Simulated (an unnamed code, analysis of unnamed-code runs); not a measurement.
# Bi_Al in AlN (P6_3mc): configuration coordinates and capture (+1/0), part 2 of 2

How strongly does a change of charge at Bi_Al couple to the lattice of AlN (P6_3mc)? We take a cell of 72 host atoms with 1 Al taken out and 1 Bi put in, with the states relaxed beforehand.

unnamed code; plane-wave PAW DFT, PBE; two charge states of a defect supercell on the line between their minima, with what follows for optical transitions and capture.

So far. Step 3 (The two energy curves): On a common scale the upper curve is charge +1 with an electron at the conduction bottom, so its minimum is set 2.34 eV (gap less level) over that of charge 0.

## (4) The curves put together

Each curve is fitted by a parabola E = ½ Ω² Q² through its own minimum; ħΩ is the phonon energy of the one effective mode and S = relaxation energy / ħΩ its Huang–Rhys factor.

ΔQ = 2.004 amu½ Å, ΔR = 0.414 Å, so the mode's mass is 23.5 amu. Point groups read at 0.1 Å tolerance: 3m (lower state), 3m (upper state).

```tsv
state	ħΩ (meV)	relaxation energy (eV)	S	largest miss of the parabola (meV)
charge +1, moment 1	32.4	0.511	15.76	22.2
charge 0	29.6	0.405	13.69	15.0
```

The fit is rough: for the upper state it misses by up to 22 meV, the two points next to the minimum give ħΩ = 35 meV, and relaxation energy and ΔQ alone give 33 meV.

Move from the lower to the upper state's minimum by atom:

```tsv
atom	x (Å)	y (Å)	z (Å)	size
N40	0.000	0.000	-0.299	0.299
Al38	0.000	0.000	0.155	0.155
N36	0.000	0.000	0.083	0.083
Bi34	0.000	0.000	-0.074	0.074
N47	0.000	-0.061	-0.029	0.068
N15	0.053	0.031	-0.029	0.068
N39	-0.053	0.031	-0.029	0.068
N35	-0.005	0.003	0.051	0.051
N43	0.000	-0.005	0.051	0.051
N11	0.005	0.003	0.051	0.051
Al10	-0.021	0.013	0.029	0.038
Al66	0.022	0.011	0.029	0.038
```

## (5) Vertical changes of charge, corrected

In an optical transition the ions can't follow, so only the electrons screen the change of charge; place-levels corrects the end points with that in mind.

cc1.vertical.yaml reads:

```yaml
host:
  run: host.relax.run
  levels_from: { run: edges.relax.run }
states: [q0.relax_smeared.run, qp1_M1.relax_smeared.run]
chemical_potentials:
  Al:
    energy: -537.508808
    dataset: <sha256 of the dataset>
  Bi:
    energy: -12399.235299
    dataset: "<sha256 of the dataset>"
vertical:
  - { from: cc1.qp1_M1.l1.run, to: cc1.q0.l1.run, alignment: { sites: { defect_position: [0.444444, 0.555556, 0.499618] } } }
  - { from: cc1.q0.l0.run, to: cc1.qp1_M1.l0.run, alignment: { sites: { defect_position: [0.444444, 0.555556, 0.499618] } } }
epsilon: [4.49, 4.49, 4.72]
static_epsilon: [8.15, 8.15, 9.65]
geometry_from:
  cc1.qp1_M1.l1.run: qp1_M1.relax_smeared.run
  cc1.q0.l0.run: q0.relax_smeared.run
```

Started as:

```console
dft place-levels cc1.vertical.yaml -- --threads 4 --pin off --max-ram 7536MiB
```

Numbers of over 12 decimals in the logs are rounded to 6 here.

The program printed:

```text
[...]
(+1/0) 1.478 eV above the valence edge, 2.543 eV under the conduction edge
formation energy of charge +1: +5.504 eV with the Fermi level at the valence edge
formation energy of charge 0: +6.982 eV with the Fermi level at the valence edge
vertical +1 to 0: -1.929 eV against the conduction edge, +2.092 eV against the valence edge
  from vertical[0].from (cc1.qp1_M1.l1.run) to vertical[0].to (cc1.q0.l1.run): correction -0.439 eV (with +0.001 eV of the moments' energy among images, +0.000 omitted), at epsilon [4.49, 4.49, 4.72], the first's at [8.15, 8.15, 9.65]; [...]
  one-particle level at charge +1: +1.396 eV over the valence edge, correction -0.884 eV
  of that level: its mesh has one k-point along a cell vector, or a list of points, so that it can be tenths of an eV off: output.eigenstates.nscf_kmesh removes part of the error, and two divisions an axis in kpoints.mp_grid remove most of it
  one-particle level at charge 0: +2.780 eV over the valence edge, correction +0.006 eV
[...]
charge 0: +0.000 eV for its dipole among its images, +0.000 omitted
  of states[1] (qp1_M1.relax_smeared.run): how wide its charge is, is not read beside other atoms or cores, and a band state would take no correction. [...]
  of states[0] (q0.relax_smeared.run): its only k-point is the zone centre, where a defect's energies can be off by tenths of an eV or more: see "From the zone centre to a mesh" in the quickstart; [...]
  of vertical[0].from (cc1.qp1_M1.l1.run): its only k-point is the zone centre, where a defect's energies can be off by tenths of an eV or more: see "From the zone centre to a mesh" in the quickstart; [...]
  of vertical[0].to (cc1.q0.l1.run): its only k-point is the zone centre, where a defect's energies can be off by tenths of an eV or more: see "From the zone centre to a mesh" in the quickstart
  of vertical[1].from (cc1.q0.l0.run): its only k-point is the zone centre, where a defect's energies can be off by tenths of an eV or more: see "From the zone centre to a mesh" in the quickstart; [...]
  of vertical[1].to (cc1.qp1_M1.l0.run): its charge, or the change of it in a vertical transition, spreads by about 1.9 Å along one vector, where the cell does not tell a trapped carrier from a band state, which would take no correction: the vertical level [...]
```

Elapsed: 0.24 s, on 4 threads of Arm Neoverse V2, shared host.

These are zone-centre runs, so they carry the sampling error that the finer mesh removed from the level.

Vertical changes of charge, corrected (eV). The first two columns give the cost with the electron taken from or given to that edge; the vertical level is the first column, with its sign turned where an electron leaves. One-particle levels count from the valence top, with their correction in brackets; a star marks one that the program finds not clear of the host's bands.

```tsv
charges	cost, electron at the valence top	cost, electron at the conduction bottom	correction	one-particle level, first charge	second charge
+1 to 0	2.09	-1.93	-0.44	1.40 (-0.88)	2.78 (+0.01)
0 to +1	-0.75	3.27	0.86	1.43 (-0.42)	0.08 (-1.30) *
```

## (6) Orbitals for the electron–phonon coupling

The coupling needs overlaps of orbitals at neighbouring structures, which the program takes from norm-conserving runs with a tight threshold. They are made at the minimum of charge 0, the less charged state, and at four steps along the line, two short and two twice as long. The cutoff is set under the files' recommended 1240 eV to save time; its effect on the coupling is not tested here.

The input cc1.nc0/input.yaml has the atoms of cc1.q0.l0/input.yaml; these sections differ:

```yaml
crystal:
  symmetry: { detect: false }
basis:
  xc_grid: 2
  ecutwfc: 820
hamiltonian:
  xc: pbe
  pseudopotentials: { kind: nc }
scf:
  occupations: { method: fermi_dirac, width: 0.01 }
  max_iter: 120
  lower_state_search: "off"
  n_extra_bands: 64
  convergence: { dr2_threshold: "1.0e-12 eV" }
output:
  orbitals: { bands: [v30, c30], seedname: "../cc1.nc0" }
  eigenstates: { localisation: true }
checkpoint:
  write: "../cc1.nc0.run"
  compress: false
  write_wavefunctions: true
  write_every: 100000
```

Left out against it: crystal.host.

Started as:

```console
dft run input.yaml --threads 4 --pin off --max-ram 7536MiB --backend cpu --events-out ev --progress --plain --runs-dir out
```

The program printed:

```text
[...]
Warning: basis.ecutwfc = 820 eV is below the records' recommended 1240 eV, and the density's cutoff is lower with it unless basis.ecutrho_ratio is high enough to keep the records' density cutoff: compare with a run at a higher cutoff
[...]
Crystal: 72 atoms, lattice volume = 766.132 Å³
Basis set: ecut = 820 eV, 40811 PW (Γ), exchange–correlation on 180×180×192 points (8 copies of the dense FFT grid, shifted against one another)
Bands: 214, of which v1, the nominal top of the filled ones, is band 150 counted from 1 (149 counted from 0)
Symmetry: 1 space group operations
k-points: 1
[...]
SCF iter   1: F=—  HF=-19146.936980 eV  |F-HF|=—  |Δ(HF+E_count)|=         —  Δρ=1.41e-1  dr2=1.78e2  ethr=3.10e-3  ⟨swp⟩=20.0  Hψ=2626  notcnv=0  defer=11
[...]
SCF iter  24: F=-19096.464961 eV  HF=-19096.464961 eV  |F-HF|=1.46e-11  |Δ(HF+E_count)|=  3.64e-12  Δρ=1.04e-8  dr2=9.11e-13  ethr=1.00e-12  ⟨swp⟩=5.0  Hψ=806  notcnv=0
Converged-ψ floor refinement (derivative, response, wavefunction or occupation consumer): ⟨swp⟩=36.0  Hψ=2661  notcnv=0
SCF 1 converged in 24 iterations: F = -19096.464961 eV  dr2 = 9.11e-13
SCF converged after 24 iterations
Free energy (F): -19096.464961 eV
[...]
Internal energy: -19096.464961 eV  (E = F + TS)
E sigma→0 (E₀):  -19096.464961 eV
Fermi energy:    10.169229 eV
[...]
--- Band table (eV) ---
[...]
```

Wall time 34 s (4 threads); peak memory 1.6 GiB; 2.2 min of CPU time.

Levels next to the filling edge (bands from 0):

```tsv
spin	band	energy (eV)	occupation	spread over (atoms)
both	144	6.954	2.00	25.1
both	145	6.954	2.00	25.1
both	146	7.201	2.00	34.9
both	147	7.201	2.00	34.9
both	148	7.406	2.00	44.6
both	149	8.815	2.00	7.5
both	150	11.532	0.00	10.2
both	151	11.532	0.00	10.2
both	152	11.540	0.00	69.4
both	153	11.943	0.00	8.9
both	154	12.586	0.00	61.1
```

The displaced runs:

```tsv
Q (amu½ Å)	outcome	energy less the first (meV)	time
-0.2011	converged	4.33	27 s
-0.1005	converged	1.04	31 s
0.1005	converged	1.12	27 s
0.2011	converged	4.35	27 s
```

## (7) The coupling

The slope of the matrix element between the defect level and the band-edge states, along the line, is the coupling that drives capture.

cc1.yaml reads:

```yaml
reference: cc1.nc0.orbitals
displaced: [cc1.nc1.orbitals, cc1.nc2.orbitals, cc1.nc3.orbitals, cc1.nc4.orbitals]
states: [v8, c8]
```

Started as:

```console
dft overlap-orbitals cc1.yaml
```

The program printed:

```text
5 exports of 60 bands, 1 k-points, 1 spin channels
  cc1.nc1.orbitals: displacement 0.0415 Å, of one atom 0.0300 Å at most, of the centre of mass 0.0000 Å (removed); Q -0.20109 amu^1/2 Å
[...]
electron–phonon couplings W at the reference, in eV/(amu^1/2 Å), by a polynomial of degree 3 in Q (geometries fitted: 4); the fit error is an estimate, the difference from a quadratic fit; collinearity error 4.3e-8
k-point 0 (0.0000, 0.0000, 0.0000)
  state  energy (eV)  occupation  completeness       dE/dQ
  v8          6.8881      2.0000      0.999874     0.00698
  v7          6.8881      2.0000      0.999874     0.00698
  v6          6.9535      2.0000      0.999592    -0.04390
  v5          6.9535      2.0000      0.999592    -0.04389
  v4          7.2006      2.0000      0.999749    -0.01453
  v3          7.2006      2.0000      0.999749    -0.01451
  v2          7.4063      2.0000      0.999765    -0.00977
  v1          8.8153      2.0000      0.998187     0.49546
  c1         11.5321      0.0000      0.999795     0.34286
  c2         11.5321      0.0000      0.999795     0.34297
  c3         11.5401      0.0000      0.999967    -0.00793
  c4         11.9428      0.0000      0.999075     0.35903
  c5         12.5861      0.0000      0.999933    -0.01798
  c6         12.5861      0.0000      0.999933    -0.01797
  c7         13.0401      0.0000      0.999971    -0.00637
  c8         13.1033      0.0000      0.999964    -0.01726
  c9         13.1033      0.0000      0.999964    -0.01725
  pair         difference (eV)         |W| |W corrected|   fit error   |W| (eV per Å of the norm)  derivative coupling of corrected W (1/(amu^1/2 Å))
  v1 c4                 3.1274    0.313616      0.305394    0.000865                     1.518907             0.097650
[...]
c1 c5                 1.0540    0.092160      0.092039    0.000067                     0.446350             0.087320
[...]
v8 v4                 0.3125    0.037633      0.037653    0.000026                     0.182264             0.120492
[...]
largest fit error between levels: 0.000865 eV/(amu^1/2 Å)
written to cc1.orbital_overlaps
```

Run time: 0.17 s. Hardware: 4 threads.

W = d⟨defect|H|band⟩/dQ in eV amu⁻½ Å⁻¹, root mean square over the states named: the first spread-out states under and over the defect level, with partners within 0.06 eV, five at most; they need not be the host's band edges:

```tsv
carrier	spin	defect level	edge states	|W|	|W| with the projectors' correction	fit error	slope of the defect level (same unit)
hole	both	v1	v2	9.8e-4	0.00311	2.1e-5	0.495
electron	both	v1	c3	0.0903	0.100	1.7e-4	0.495
```

The largest couplings of the defect level to single states of the window: c4 (+3.13 eV) 0.31, c3 (+2.73 eV) 0.10, c7 (+4.22 eV) 0.031, v2 (-1.41 eV) 0.0031, c2 (+2.72 eV) 1.9e-4.

## (8) Masses of the carriers

A charged centre draws or repels the carrier, by a factor that depends on its mass.

masses/input.yaml reads:

```yaml
crystal:
  lattice:
    - [3.1297569577, 2.89e-08, 0.0]
    - [-1.5648785039, 2.7104490186, 0.0]
    - [0.0, 0.0, 5.0174033049]
  atoms:
    - { symbol: Al, position: [0.6666666667, 0.3333333333, 0.4992353736] }
    - { symbol: Al, position: [0.3333333333, 0.6666666667, 0.9992353736] }
    - { symbol: "N", position: [0.6666666667, 0.3333333333, 0.8807646264] }
    - { symbol: "N", position: [0.3333333333, 0.6666666667, 0.3807646264] }
basis:
  ecutwfc: 420
  xc_grid: 2
hamiltonian:
  xc: pbe
  pseudopotentials: { kind: paw, paw: { folder: soft_1 } }
kpoints:
  mp_grid: { grid: [10, 10, 6] }
scf:
  occupations: { method: fixed }
  n_extra_bands: 6
  self_checks: high
output:
  eigenstates:
    kpoints:
      - [0.0, 0.0, 0.0]
      - [0.01494349, -0.00747174, 0.0]
      - [-0.01494349, 0.00747174, 0.0]
      - [0.0, 0.01294144, 0.0]
      - [0.0, -0.01294144, 0.0]
      - [0.0, 0.0, 0.02395634]
      - [0.0, 0.0, -0.02395634]
      - [0.0, 0.0, 0.0]
      - [0.01494349, -0.00747174, 0.0]
      - [-0.01494349, 0.00747174, 0.0]
      - [0.0, 0.01294144, 0.0]
      - [0.0, -0.01294144, 0.0]
      - [0.0, 0.0, 0.02395634]
      - [0.0, 0.0, -0.02395634]
checkpoint:
  read: "../edges.run"
```

Started as:

```console
dft run input.yaml --threads 4 --pin off --max-ram 7536MiB --backend cpu --events-out ev --progress --plain --runs-dir out
```

The program printed:

```text
[...]
Crystal: 4 atoms, lattice volume = 42.563 Å³
Basis set: ecut = 420 eV, 833 PW (Γ), exchange–correlation on 48×48×72 points (8 copies of the dense FFT grid, shifted against one another)
Bands: 14, of which v1, the nominal top of the filled ones, is band 8 counted from 1 (7 counted from 0)
Symmetry: 12 space group operations
[...]
k-points: 56 of 600 (time reversal used)
[...]
SCF 1 converged in 2 iterations: F = -1848.519320 eV  dr2 = 5.41e-10
[...]
NSCF: frozen V_eff on 14 k-points
SCF converged after 2 iterations
Free energy (F): -1848.519320 eV
[...]
Internal energy: -1848.519320 eV  (E = F + TS)
E sigma→0 (E₀):  -1848.519320 eV
Fermi energy:    6.940168 eV
[...]
--- Band table (eV; the first three rows and the last of 56) ---
[...]
[... further k-points left out ...]
```

The job ended after 0.64 s (4 threads; peak memory 0.31 GiB).

Second differences of the edge levels at 0.03 Å⁻¹, averaged as inverse masses over directions and degenerate bands, give 0.29 mₑ for electrons and 0.65 mₑ for holes (no spin–orbit coupling). They enter the Sommerfeld factor and the thermal velocity alone.

## (9) Capture of an electron, charge +1 to 0

The curves, the energy released (gap less level) and the coupling give the rate of capture by emission of many phonons. The lines are broadened by 0.8 of the final state's quantum from a parabola through all points (the command fits its own curves, starred points included); the degeneracy counts equivalent final structures from the two point groups.

cc1.electron.yaml reads:

```yaml
curves:
  runs:
    initial: [cc1.qp1_M1.lm0.4.run, cc1.qp1_M1.l0.run, cc1.qp1_M1.l0.5.run, cc1.qp1_M1.l1.run, cc1.qp1_M1.l1.4.run]
    final: [cc1.q0.lm0.4.run, cc1.q0.l0.run, cc1.q0.l0.5.run, cc1.q0.l1.run, cc1.q0.l1.4.run]
energy_released: "2.343 eV"
coupling: 0.1
coupling_at: final
degeneracy: 1
carrier:
  effective_mass: 0.292
  charge_ratio: -1
  epsilon: 8.62
temperatures: [100, 200, 300, 350, 400, 700]
broadening: "23.6 meV"
```

Started as:

```console
dft capture-carriers cc1.electron.yaml
```

The program printed:

```text
initial          Q = 1.9795 u^1/2 Å, phonon energy 0.03247 eV, fitted to 0.00670 eV r.m.s.
final            Q = 0.0559 u^1/2 Å, phonon energy 0.03028 eV, fitted to 0.00485 eV r.m.s.
crossing         Q = 7.9723 u^1/2 Å, 4.5295 eV over the initial minimum, past the computed points
off the line     0.0000 u^1/2 Å at the most
volume           766.13 Å^3
   T (K)   rate (1/s)   Sommerfeld   C (cm^3/s)     σ (cm^2)
   100.0   <2.4743e-9     1.7661e1  <3.3479e-29  <2.6829e-36
   200.0   <2.4743e-9     1.2492e1  <2.3680e-29  <1.3418e-36
   300.0   <2.4743e-9     1.0206e1  <1.9347e-29  <8.9515e-37
   350.0   <2.4743e-9     9.4535e0  <1.7921e-29  <7.6763e-37
   400.0   <2.4743e-9     8.8478e0  <1.6772e-29  <6.7205e-37
   700.0    2.2844e-5     6.7195e0   1.1760e-25   3.5621e-33
note: cc1.qp1_M1.l1.run: stability_check_not_made
note: cc1.q0.l0.run: the other state has another charge; in a polar crystal, type polar_host for the relaxation beyond the cell
```

Wall time 0.23 s (4 threads).

The same call with one choice changed, at 300 K:

```tsv
change	C (cm³/s)	ratio to the first
none	< 1.93e-29	1
a broadening of 0.1 phonon quanta (wrong on purpose)	< 3.95e-32	-
the coupling taken at the initial minimum (wrong on purpose)	< 2.75e-29	-
a broadening of 0.5 phonon quanta	< 1.88e-29	-
```

## (10) Capture of a hole, charge 0 to +1

The curves, the energy released (the level) and the coupling give the rate of capture by emission of many phonons. The lines are broadened by 0.8 of the final state's quantum from a parabola through all points (the command fits its own curves, starred points included); the degeneracy counts equivalent final structures from the two point groups.

cc1.hole.yaml reads:

```yaml
curves:
  runs:
    initial: [cc1.q0.lm0.4.run, cc1.q0.l0.run, cc1.q0.l0.5.run, cc1.q0.l1.run, cc1.q0.l1.4.run]
    final: [cc1.qp1_M1.lm0.4.run, cc1.qp1_M1.l0.run, cc1.qp1_M1.l0.5.run, cc1.qp1_M1.l1.run, cc1.qp1_M1.l1.4.run]
energy_released: "1.678 eV"
coupling: 0.00311
coupling_at: initial
degeneracy: 1
carrier:
  effective_mass: 0.654
  charge_ratio: 0
  epsilon: 8.62
temperatures: [77, 150, 250, 300, 350, 500]
broadening: "25.9 meV"
```

Started as:

```console
dft capture-carriers cc1.hole.yaml
```

The program printed:

```text
initial          Q = 1.9476 u^1/2 Å, phonon energy 0.03028 eV, fitted to 0.00485 eV r.m.s.
final            Q = 0.0240 u^1/2 Å, phonon energy 0.03247 eV, fitted to 0.00670 eV r.m.s.
[...]
off the line     0.0000 u^1/2 Å at the most
volume           766.13 Å^3
   T (K)   rate (1/s)   Sommerfeld   C (cm^3/s)     σ (cm^2)
    77.0     9.3690e0     1.0000e0   7.1779e-21   9.8103e-28
   150.0     9.2389e1     1.0000e0   7.0782e-20   6.9312e-27
   250.0     5.2544e3     1.0000e0   4.0256e-18   3.0534e-25
   300.0     3.0535e4     1.0000e0   2.3394e-17   1.6199e-24
   350.0     1.4082e5     1.0000e0   1.0789e-16   6.9162e-24
   500.0     4.3372e6     1.0000e0   3.3229e-15   1.7822e-22
note: cc1.qp1_M1.l1.run: stability_check_not_made
note: cc1.qp1_M1.l1.run: the other state has another charge; in a polar crystal, type polar_host for the relaxation beyond the cell
```

Wall time 0.2 s (4 threads).

The same call with one choice changed, at 300 K:

```tsv
change	C (cm³/s)	ratio to the first
none	2.34e-17	1
a broadening of 0.1 phonon quanta (wrong on purpose)	3.42e-17	1.5
a broadening of 0.5 phonon quanta	2.11e-17	0.90
the coupling taken at the final minimum (wrong on purpose)	7.92e-17	3.4
```

## (11) Results

```json
{
  "level (plus 1/0) above the valence top": "1.68 eV",
  "ΔQ": "2.00 amu½ Å",
  "relaxation energy of charge plus 1": "0.51 eV",
  "relaxation energy of charge 0": "0.40 eV",
  "effective phonon of charge 0": "30 meV",
  "Huang–Rhys factor of charge 0": "13.7",
  "vertical level, plus 1 to 0": "2.09 eV above the valence top",
  "vertical level, 0 to plus 1": "0.75 eV above the valence top",
  "coupling to the filled band states v2": "0.0031 eV amu⁻½ Å⁻¹",
  "coupling to the empty band states c3": "0.10 eV amu⁻½ Å⁻¹"
}
```

What this shows: A change of charge +1/0 moves the atoms by ΔQ = 2.00 amu½ Å and the cell's lattice takes up 0.51 eV (charge +1) and 0.40 eV (charge 0). From the lower to the upper state's minimum the largest moves are about 0.30 Å, by N40, 2.6 Å from the defect's centre. From the cell's curves alone, an electron falling from the conduction bottom emits at 1.94 eV, and lifting it back takes 2.85 eV. For +1 to 0, the corrected one-particle levels (1.40 and 2.78 eV) miss the vertical level from total energies (2.09 eV) by up to 0.70 eV; PBE's curvature in the occupation and the error of the finite-size corrections both go into that miss. At the zone centre alone the level lies at 1.48 eV, against 1.68 eV on the finer mesh; the vertical levels belong to the first, so they are off by about as much. Capture of an electron releases 2.34 eV, and the run prints C = at most 1.9e-29 cm³/s at 300 K. It leaves out the ions beyond the cell, which in this polar host take up energy too and can raise a small rate by many orders of magnitude, so no verdict rests on it. Along this line the defect level barely couples to the filled band states taken, so the printed hole coefficient (2.3e-17 cm³/s at 300 K) isn't taken as a result: other states of the band, or modes off this line, can couple more. One coordinate stands for all modes. Where the curves cross high up or not at all, a rate falls steeply with the energy released, so the functional's gap error can move it by orders of magnitude. Ions beyond the cell can't answer the change of charge, so relaxation energies and S on the line, which come from uncorrected cell energies, are too small in ionic hosts, in small cells by a factor that can pass two. The runs told in this session's steps took 3.9 min of wall time together, on 4 threads. Limits: sampling at the zone centre alone can move energies of charged and open-shell states by tenths of an eV or more in cells of this size; PBE makes the gap too small and tends to spread out bound carriers; spin–orbit coupling, which can matter with heavy atoms, is left out.

[Logs are printed without paths, hosts, clocks, repeated set-up lines and the standing remarks that a program may print on its own settings, such as how far it seeks lower states.]

[Hosts, paths, dates, database ids (printed as entryN), source tags and the programs' standing remarks are cut or masked in the printed files.]

[For some hosts the program warned that the k-mesh of the response run may be too coarse for force constants and the static dielectric constant; such warnings are not shown here.]
